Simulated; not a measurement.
**LiAg: unfolded bands**

Wanted: the spectral function A(k,E) of LiAg along the parent's path. Spin–orbit coupling is left out of the bands unless a step names it.

Calculated with an electronic-structure code; DFT, LDA, plane-wave PAW, default files, scalar-relativistic.

**1. Set-up**

The structure is tetragonal, space group I4_1/amd (No. 141). Conventional cell: a = 4.656 Å, b = 4.656 Å, c = 6.053 Å, α = 90.00°, β = 90.00°, γ = 90.00°. Nearest to Ag lie 4 Ag at 2.78 Å and 6 Li at 2.78 to 3.03 Å. Nearest to Li lie 6 Ag at 2.78 to 3.03 Å and 4 Li at 2.78 Å. Farther neighbours are not listed.

Coordinates:

```cif
data_structure
_symmetry_space_group_name_H-M 'I4_1/amd:1'
_symmetry_Int_Tables_number 141
_cell_length_a 4.6563
_cell_length_b 4.6563
_cell_length_c 6.0532
_cell_angle_alpha 90.000
_cell_angle_beta 90.000
_cell_angle_gamma 90.000
_cell_volume 131.24
loop_
_atom_site_label
_atom_site_type_symbol
_atom_site_symmetry_multiplicity
_atom_site_Wyckoff_symbol
_atom_site_fract_x
_atom_site_fract_y
_atom_site_fract_z
_atom_site_occupancy
Ag1 Ag 4 a 0.00000 0.00000 0.00000 1
Li1 Li 4 b 0.00000 0.00000 0.50000 1
```

**2. Effective bands**

The supercell folds the bands of 4 small cells together. Projecting each state on the small cell's wave vectors undoes that and gives the initial-state part of what angle-resolved photoemission maps, without matrix elements.

input.yaml reads:

```yaml
crystal:
  lattice:
    - [-2.3281368, 2.3281368, 3.02660183]
    - [2.3281368, -2.3281368, 3.02660183]
    - [2.3281368, 2.3281368, -3.02660183]
  atoms:
    - { symbol: Ag, position: [0.0, 0.0, 0.0] }
    - { symbol: Ag, position: [0.75, 0.25, 0.5] }
    - { symbol: Li, position: [0.5, 0.5, 0.0] }
    - { symbol: Li, position: [0.25, 0.75, 0.5] }
kpoints:
  mp_grid: { grid: [10, 10, 10] }
  band_path:
    path:
      - [[0.0, 0.0, 0.0], [0.0, 0.0, 0.5], [0.25, 0.25, 0.25], [0.0, 0.5, 0.0], [0.0, 0.0, 0.0], [0.5, 0.5, -0.5], [0.397927, 0.602073, -0.397927]]
      - [[-0.397927, 0.397927, 0.397927], [0.0, 0.0, 0.0]]
      - [[0.0, 0.0, 0.5], [-0.295853, 0.295853, 0.5]]
      - [[0.5, 0.5, -0.295853], [0.5, 0.5, -0.5]]
    npoints: 5
scf:
  occupations: { method: fermi_dirac, width: 0.05 }
  n_extra_bands: 10
hamiltonian:
  xc: lda
  pseudopotentials: { kind: paw }
output:
  forces: true
  stress: true
  dos:
    projected: true
    de: 0.05
    e_range: [-30, 12]
    nscf_kmesh: { grid: [14, 14, 14] }
  fatbands: true
  eigenstates:
    kpoints:
      - [0.0, 0.0, 0.0]
      - [0.0, 0.0, 0.0856385]
      - [0.0, 0.0, 0.171277]
      - [0.0, 0.0, 0.2569155]
      - [0.0, 0.0, 0.342554]
      - [0.0, 0.0, 0.4281925]
      # [... 44 more points ...]
      - [-0.35638533, -0.32872267, 0.35638533]
      - [-0.43510817, -0.40744583, 0.43510817]
    e_range: [-9.0, 4.0]
    unfold: { supercell_matrix: [[1, 0, -1], [1, 2, 1], [0, -1, 1]] }
```

Launch:

```bash
> dft run input.yaml --threads 4 --pin off --max-ram 10240MiB --backend cpu --events-out ev --progress --plain --runs-dir out
```

Numbers of over 12 decimals in the logs are rounded to 6 here.

Log:

```text
scf.n_extra_bands = 10 over 22 filled bands (N_el = 44.0): the run solves 32 bands
Engine: dft, x86_64-unknown-linux-gnu
Pseudopotentials: kind: paw
Pseudopotential: Ag, paw, valence charge 19, recommended cutoff 420 eV (normal), Ag.paw
Pseudopotential: Li, paw, valence charge 3, recommended cutoff 420 eV (normal), Li.paw
Functional definition: SPW92
  exchange = slater_x
  correlation = pw_c
Crystal: 4 atoms, lattice volume = 65.619 Å³
Basis set: ecut = 420 eV, 1291 PW (Γ)
Bands: 32, of which v1, the nominal top of the filled ones, is band 22 counted from 1 (21 counted from 0)
Symmetry: 16 space group operations
Space group: I41/amd (ITA 141), of the structure as read, at distance tolerance 4.0e-5 Å
k-points: 102 of 1000
Non-local potential: Ag, projectors of the file, l = 0: 3, l = 1: 2, l = 2: 2, l = 3: 1
Non-local potential: Li, projectors of the file, l = 0: 3, l = 1: 2, l = 2: 1
PAW form: soft (Blöchl's): semilocal exchange-correlation on the pseudo side does not see the compensation charge
PAW frozen core: Ag, regenerated for the run's functional, and the local potential with it (the file was generated under x = pbe(κ = 0.804, μ = 0.219515), c = pbe(β = 0.066725))
PAW one-centre angular grid: Ag, 590 points (default); XC on 64 Gauss nodes
PAW one-centre angular grid: Li, 110 points (default); XC on 64 Gauss nodes
Initial density: superposition of atomic densities (neutral atoms: chi_scale 0, normalization atom), corrected by the library's trained network
Initial wavefunctions: pseudopotential atomic-orbital guess
Functional: x = slater, c = lda
SCF iter   1: F=—  HF=-15320.349118 eV  |F-HF|=—  |Δ(HF+E_count)|=         —  Δρ=1.02e-2  dr2=5.39e-2  ethr=1.77e-3  ⟨swp⟩=5.7  Hψ=12907  notcnv=0  defer=77
preconditioner: auto → Kerker (q_TF=auto, 2.552 Å⁻¹)  [metal: Δε(μ)=0.022 eV  Ē_g=11.453 eV  σ=0.050 eV  W_gap=0.11  n_scr=14 (ndim 8)  ℏωp=22.5 eV  f_vac=0.000  D(μ)=1.42/eV (n_scr^D=12)]
SCF iter   2: F=—  HF=-15320.327538 eV  |F-HF|=—  |Δ(HF+E_count)|=   2.16e-2  Δρ=3.21e-3  dr2=2.34e-3  ethr=1.22e-4  ⟨swp⟩=2.1  Hψ=6080  notcnv=0  defer=323
SCF iter   3: F=—  HF=-15320.325379 eV  |F-HF|=—  |Δ(HF+E_count)|=   2.16e-3  Δρ=1.20e-3  dr2=3.42e-4  ethr=5.32e-6  ⟨swp⟩=2.0  Hψ=3761  notcnv=0  defer=323
SCF iter   4: F=—  HF=-15320.325244 eV  |F-HF|=—  |Δ(HF+E_count)|=   1.35e-4  Δρ=2.44e-4  dr2=3.82e-5  ethr=7.78e-7  ⟨swp⟩=2.4  Hψ=4708  notcnv=0  defer=323
SCF iter   5: F=—  HF=-15320.325237 eV  |F-HF|=—  |Δ(HF+E_count)|=   6.90e-6  Δρ=5.55e-5  dr2=4.35e-6  ethr=8.67e-8  ⟨swp⟩=1.9  Hψ=3115  notcnv=0  defer=323
SCF iter   6: F=-15320.325236 eV  HF=-15320.325236 eV  |F-HF|=6.60e-9  |Δ(HF+E_count)|=   1.47e-6  Δρ=1.24e-5  dr2=8.15e-8  ethr=2.27e-10  ⟨swp⟩=8.1  Hψ=16936  notcnv=0
SCF 1 converged in 6 iterations: F = -15320.325236 eV  dr2 = 8.15e-8
  greatest PAW one-centre occupation: 1.003 electrons in one spin orbital (limit 2), on the Ag atom at site 1 (counted from 0), in its partial waves of l = 0
NSCF: frozen V_eff on 49 k-points
NSCF: frozen V_eff on 244 k-points
[...]
SCF converged after 6 iterations
Free energy (F): -15320.325236 eV
Harris-Foulkes:  -15320.325236 eV  (|F-HF|=6.60e-9)
Internal energy: -15320.313781 eV  (E = F + TS)
E sigma→0 (E₀):  -15320.319508 eV
Entropy (-TS):   -0.011455 eV (-2.864 meV/atom)
Fermi energy:    9.646349 eV
--- Per-component energies (eV) ---
  E_band       = -891.435006
  E_kinetic    = 1099.128020
  E_local      = -6429.997067  (includes V_loc(G=0)·N_el)
  E_nonlocal   = 105.086776
  E_hartree    = 2839.828739
  E_xc         = -388.572288
  E_vxc        = -496.845034  (∫ρ·V_xc dr)
  E_paw        = -7576.756823  (= ΣΔE_a)
  E_vpaw       = -848.473031  (= ΣTr[D̂ρ^β])
  E_aug_tail   = 0.000500  (compensation charges beyond the density's cutoff)
  E_ewald      = -4970.481252
  E_core_change = 1.449615  (= ΣΔE_core)
  E_smearing   = -0.011455  (= −TS)
  E_closure    = 0.000000  (closes the sum)
  Σ components = -15320.325236   (vs F -15320.325236, Δ=0.00e0)
--- Forces (eV/Å), atoms counted from 1 ---
  atom   1  Ag    -0.00000000    -0.00000000     0.00000000
  atom   2  Ag    -0.00000000    -0.00000000     0.00000000
  atom   3  Li     0.00000000    -0.00000000     0.00000000
  atom   4  Li     0.00000000     0.00000000     0.00000000
  max |Σ_I F_I| component: 2.17e-17 eV/Å
--- Stress (GPa, compression-positive) ---
       -4.162820       0.000000       0.000000
        0.000000      -4.162820       0.000000
       -0.000000      -0.000000      -4.013929
  P = ⅓ Tr σ = -4.1132 GPa (-41.132 kbar)
--- Band table (eV; the first three rows and the last of 102) ---
  k-point 0: bands = [... 18 lower, 5.5322, 6.0138, 6.1456, 14.3427, 14.5831, 14.6783, 14.6783, 15.0685, ... 6 higher]
  k-point 1: bands = [... 18 lower, 5.5607, 6.0008, 6.1571, 13.2310, 13.2778, 14.4556, 14.6954, 15.0021, ... 6 higher]
  k-point 2: bands = [... 18 lower, 5.6593, 5.9077, 6.2137, 11.9531, 11.9706, 12.4807, 14.6002, 14.8624, ... 6 higher]
  k-point 101: bands = [... 18 lower, 5.9551, 5.9551, 7.9990, 7.9990, 9.3661, 9.3661, 13.8309, 13.8309, ... 6 higher]
```

Elapsed: 9 s, on 4 threads of Intel Xeon Platinum 8259CL at 2.50GHz (Skylake/Cascade Lake), shared host; peak memory 0.57 GiB; 33 s of CPU time.

The column dr2 measures how far the density is from self-consistency, as an energy; F and HF (Harris–Foulkes) agree once it is small.

Numbers from this step:

```
free energy                                    : -15320.3252 eV
energy at zero smearing                        : -15320.3195 eV
smearing term TS                               : 0.01146 eV
Fermi energy                                   : 9.646 eV
symmetry operations                            : 16
pressure                                       : -4.113 GPa
zero of energy                                 : Fermi level
share of occupied states in no projected shell : 0.0173 of the occupied states in the window
DOS at the Fermi level                         : 1.312 states/eV/cell
```

A(k,E), total over k along the path and E. Zero: Fermi level.

Ten even steps from '0' (0.00 eV⁻¹) to '9' (1.70 eV⁻¹), each cell a mean:
```
000000003000000000012333101200
000000000000000000000052000000
000012002000000000000000000300
000000000000000000030000000000
000000000300000000000000000030
000030000210000000000000000030
000000000141000000110000000014
000110000024100000000000000004
000100000000000000100000000000
000100000012000000200000000001
000200000001100000000000000000
002100000000200002100000000000
543321002422445544223333102321
356345444233353357654455444454
136855664567652132255521465546
989577878877778978878789888787
484333233333476485432332332333
720000000000015720000000000000
100000000000000100000000000000
000000000000000000000000000000
000000000000000000000000000000
000000000000000000000000000000
```
Columns: k along the path (Å⁻¹) from 0 to 9.11 (not evenly spaced); rows upwards: E (eV) from -8.68 to 3.72.

The electronic bands at the labelled points (eV, zero at the Fermi level; # counts the bands kept):

```
          point     #9    #10    #11    #12    #13    #14   #15   #16
              Γ  -4.09  -3.61  -3.48   4.71   4.96   5.05  5.05  5.44
0.60 of the way  -3.86  -3.79  -3.30   0.93   1.25   1.26  4.93  5.10
              X  -3.51  -3.51  -2.09  -2.09   0.22   0.22  4.94  4.94
0.40 of the way  -3.47  -3.47  -2.06  -2.06   0.06   0.06  5.44  5.44
              P  -3.39  -3.39  -1.97  -1.97  -0.25  -0.25  7.13  7.13
0.60 of the way  -3.58  -3.50  -2.68  -2.24   1.20   1.95  5.95  5.99
              N  -3.73  -3.57  -2.71  -2.55   3.06   3.66  4.17  4.50
0.60 of the way  -4.12  -3.58  -3.52   1.69   3.93   3.97  5.04  5.36
              Γ  -4.09  -3.61  -3.48   4.71   4.96   5.05  5.05  5.44
0.40 of the way  -4.18  -3.64  -3.50   2.20   2.20   3.74  4.59  5.09
              M  -3.67  -3.67  -1.63  -1.63  -0.26  -0.26  4.20  4.20
0.40 of the way  -3.66  -3.63  -1.69  -1.61  -0.35  -0.18  4.21  4.44
              S  -3.63  -3.49  -2.08  -1.50  -0.50   0.24  4.24  5.47
     jump to S0  -3.63  -3.49  -2.08  -1.50  -0.50   0.24  4.24  5.47
0.60 of the way  -3.88  -3.65  -3.48   1.55   1.87   3.85  4.87  5.93
              Γ  -4.09  -3.61  -3.48   4.71   4.96   5.05  5.05  5.44
      jump to X  -3.51  -3.51  -2.09  -2.09   0.22   0.22  4.94  4.94
0.60 of the way  -3.45  -3.45  -2.01  -2.01  -0.04  -0.04  5.84  5.84
              R  -3.49  -3.49  -1.84  -1.84  -0.24  -0.24  5.53  5.53
      jump to G  -3.49  -3.49  -1.84  -1.84  -0.24  -0.24  5.53  5.53
0.60 of the way  -3.62  -3.62  -1.67  -1.67  -0.28  -0.28  4.45  4.45
              M  -3.67  -3.67  -1.63  -1.63  -0.26  -0.26  4.20  4.20
```

Of the projections kept (Ag s, Ag d, Li s, not projected), the largest for each band there; the rest of the weight can lie on other orbitals:

```
point         #9        #10        #11                 #12                 #13                 #14                 #15                 #16
    Γ  Ag d 0.98  Ag d 1.00  Ag d 1.00  not projected 0.99  not projected 0.98  not projected 0.99  not projected 0.99  not projected 0.99
    X  Ag d 1.00  Ag d 1.00  Ag s 0.47           Ag s 0.47  not projected 1.00  not projected 1.00           Li s 0.64           Li s 0.64
    P  Ag d 1.00  Ag d 1.00  Ag s 0.73           Ag s 0.73           Li s 0.79           Li s 0.79  not projected 0.94  not projected 0.94
    N  Ag d 1.00  Ag d 0.99  Ag d 0.56           Li s 0.74  not projected 0.99  not projected 0.91  not projected 0.99  not projected 0.77
    Γ  Ag d 0.98  Ag d 1.00  Ag d 1.00  not projected 0.99  not projected 0.98  not projected 0.99  not projected 0.99  not projected 0.99
    M  Ag d 1.00  Ag d 1.00  Ag s 0.57           Ag s 0.57  not projected 1.00  not projected 1.00           Li s 0.69           Li s 0.69
```

Peaks of A(k,E) at the labelled points: for each region the eleven nearest the zero at most, each over 6 % of that point's highest, and the highest may be left out; weight and spread sum the levels within three half widths or 0.3 eV, so near peaks share levels. Peaks of the spectral function:

```
point  weight on  E (eV)  A (1/eV)  weight near the peak  rms spread of levels (eV)
    Γ      total    -6.2     2.109                 0.961                          0
    Γ      total   -5.18     2.721                 1.372                      0.047
    Γ      total   -3.56     1.837                 1.016                      0.066
    H      total   -5.18     2.164                 1.224                      0.075
    H      total   -4.26     2.097                 1.182                      0.084
    N      total   -5.28     1.682                 1.117                       0.11
    N      total   -5.12     1.671                 1.117                       0.11
    N      total   -4.38     1.483                 0.851                      0.088
    N      total   -3.66     1.027                 0.438                          0
    N      total   -1.64      0.53                 0.233                      0.002
    N      total   -0.28     1.985                 0.932                          0
    P      total   -5.18     2.229                 1.203                      0.065
    P      total   -4.24     1.687                 0.899                      0.078
    P      total   -3.56     1.008                 0.492                      0.063
```

The DOS has structure finer than the step of the table below, so its rows give means over 0.5 eV, whole bins alone (the curve runs from -7.67 to 8.12 eV). Peaks (eV: height): total -5.47: 16.1, -5.08: 18.1, -3.48: 14.9, 5.03: 3.50; Ag 4d -5.47: 14.9, -5.17: 16.0, -4.08: 7.69, -3.48: 14.6; Ag 5s -5.08: 1.86, -2.77: 0.569, -1.68: 0.712, 5.03: 0.653; Li 2s -5.47: 0.602, -0.28: 0.656, 5.03: 1.07, 7.22: 0.473; Ag 5p* 1.23: 0.370, 5.03: 0.849, 6.22: 0.731, 7.42: 0.848.

* holds the states left over by the projection beside any projected weight of its own, shared among the starred shells. The DOS by E, zero at the Fermi level; means over each step; values in states/eV/cell:

```
E (eV)    total    Ag 4d   Ag 5s   Li 2s  Ag 5p*   Li 2p*
  -7.0        0        0       0       0       0        0
  -6.5  0.00140        0  7.1e-4  6.8e-4  9.1e-7        0
  -6.0    0.257   0.0103   0.134   0.112  6.0e-4   1.4e-4
  -5.5     8.19     7.25   0.533   0.383  0.0141   0.0100
  -5.0     12.4     11.3   0.935   0.166  0.0290   0.0228
  -4.5     7.10     6.48   0.336   0.231  0.0287   0.0214
  -4.0     5.71     5.46  0.0629   0.132  0.0316   0.0278
  -3.5     7.98     7.61   0.152   0.182  0.0208   0.0162
  -3.0     1.29    0.675   0.391   0.200  0.0119  0.00762
  -2.5    0.906    0.311   0.451   0.113  0.0166   0.0135
  -2.0    0.736    0.115   0.340   0.239  0.0228   0.0184
  -1.5     1.13    0.138   0.596   0.296  0.0531   0.0480
  -1.0    0.646   0.0675   0.344   0.148  0.0444   0.0422
  -0.5    0.891   0.0692   0.273   0.372  0.0898   0.0871
   0.0     1.35   0.0774   0.302   0.505   0.234    0.231
   0.5     1.44   0.0636   0.272   0.412   0.349    0.348
   1.0     1.31   0.0495   0.225   0.311   0.365    0.364
   1.5     1.17   0.0368   0.176   0.221   0.369    0.369
   2.0     1.02   0.0261   0.131   0.150   0.355    0.355
   2.5    0.848   0.0176  0.0923  0.0959   0.321    0.321
   3.0    0.636   0.0107  0.0624  0.0595   0.252    0.252
   3.5    0.431  0.00594  0.0459  0.0378   0.171    0.170
   4.0    0.305  0.00467  0.0437  0.0419   0.108    0.107
   4.5     1.22   0.0289   0.204   0.353   0.318    0.318
   5.0     2.44   0.0476   0.411   0.622   0.680    0.679
   5.5     1.93   0.0286   0.227   0.368   0.654    0.653
   6.0     1.73   0.0185   0.121   0.254   0.667    0.666
   6.5     1.65   0.0130   0.154   0.213   0.634    0.633
   7.0     1.95   0.0122   0.190   0.327   0.708    0.708
   7.5     2.06  0.00993   0.148   0.293   0.807    0.807
```

This run's widths, added to any smearing of the DOS itself: Gaussian 0.1 eV, Lorentzian 0.1 eV plus 0.08 an eV of depth. Table of intensity by binding energy, zero at the Fermi level; values in % of the maximum within 13 eV:

```
binding energy (eV)  21.2 eV  100 eV  1486.7 eV  2150 eV  8047.8 eV
               -1.0    0.590   0.614      0.580    0.584      0.653
               -0.5    0.759   0.810      0.732    0.742      0.887
                0.0     2.16    2.83       1.61     1.74       3.58
                0.5     2.91    3.96       2.29     2.48       5.42
                1.0     2.78    3.90       2.77     3.01       6.70
                1.5     4.33    6.08       4.29     4.66       10.3
                2.0     5.12    6.23       4.96     5.18       8.59
                2.5     8.95    10.1       9.12     9.36       13.2
                3.0     19.8    20.5       19.7     19.8       22.2
                3.5     71.2    70.3       70.7     70.5       67.2
                4.0     64.7    63.9       64.3     64.1       60.9
                4.5     72.7    72.2       72.3     72.2       70.5
                5.0     96.0    95.9       96.0     96.0       95.7
                5.5     67.2    67.3       66.9     66.8       66.8
                6.0     16.8    17.0       16.6     16.7       17.4
                6.5     6.69    6.75       6.65     6.66       6.82
                7.0     3.66    3.68       3.64     3.64       3.69
                7.5     2.34    2.34       2.32     2.32       2.34
```

Maxima picked by a test of local sharpness, so broad peaks and shoulders can be missing; peaks within 0.45 eV of a curve's cut are left out. Valence peaks, by row:

```
photon energy (eV)  binding energy (eV)  height (% of the maximum within 13 eV)  main shell  its share (%)
              21.2                  5.1                                     100       Ag 4d          99.32
              21.2                  3.6                                   75.25       Ag 4d          99.32
               100                  5.1                                     100       Ag 4d          97.06
               100                 3.55                                   74.22       Ag 4d          98.39
               100                  1.7                                   6.716       Ag 4d          57.76
               100                  0.3                                   4.892       Li 2s          41.72
              1487                  5.1                                     100       Ag 4d          98.93
              1487                  3.6                                   74.72       Ag 4d          99.63
              2150                  5.1                                     100       Ag 4d          98.45
              2150                  3.6                                   74.48       Ag 4d          99.47
              8048                  5.1                                     100       Ag 4d          90.84
              8048                 3.55                                   70.73       Ag 4d          96.63
              8048                 1.65                                   10.93       Ag 5s          66.65
              8048                 0.25                                   5.874       Ag 5s          65.05
```

(Part 1 of 2 ends here.)

[Logs are printed without paths, hosts, clocks, repeated set-up lines and the standing remarks that a program may print on its own settings, such as how far it seeks lower states.]

[Hosts, paths, dates, database ids (printed as entryN), source tags and the programs' standing remarks are cut or masked in the printed files.]

[Maps of the electrostatic potential energy from the program leave out the sawtooth potential of an applied field or a dipole correction, so their vacuum need not be flat; work functions include it.]
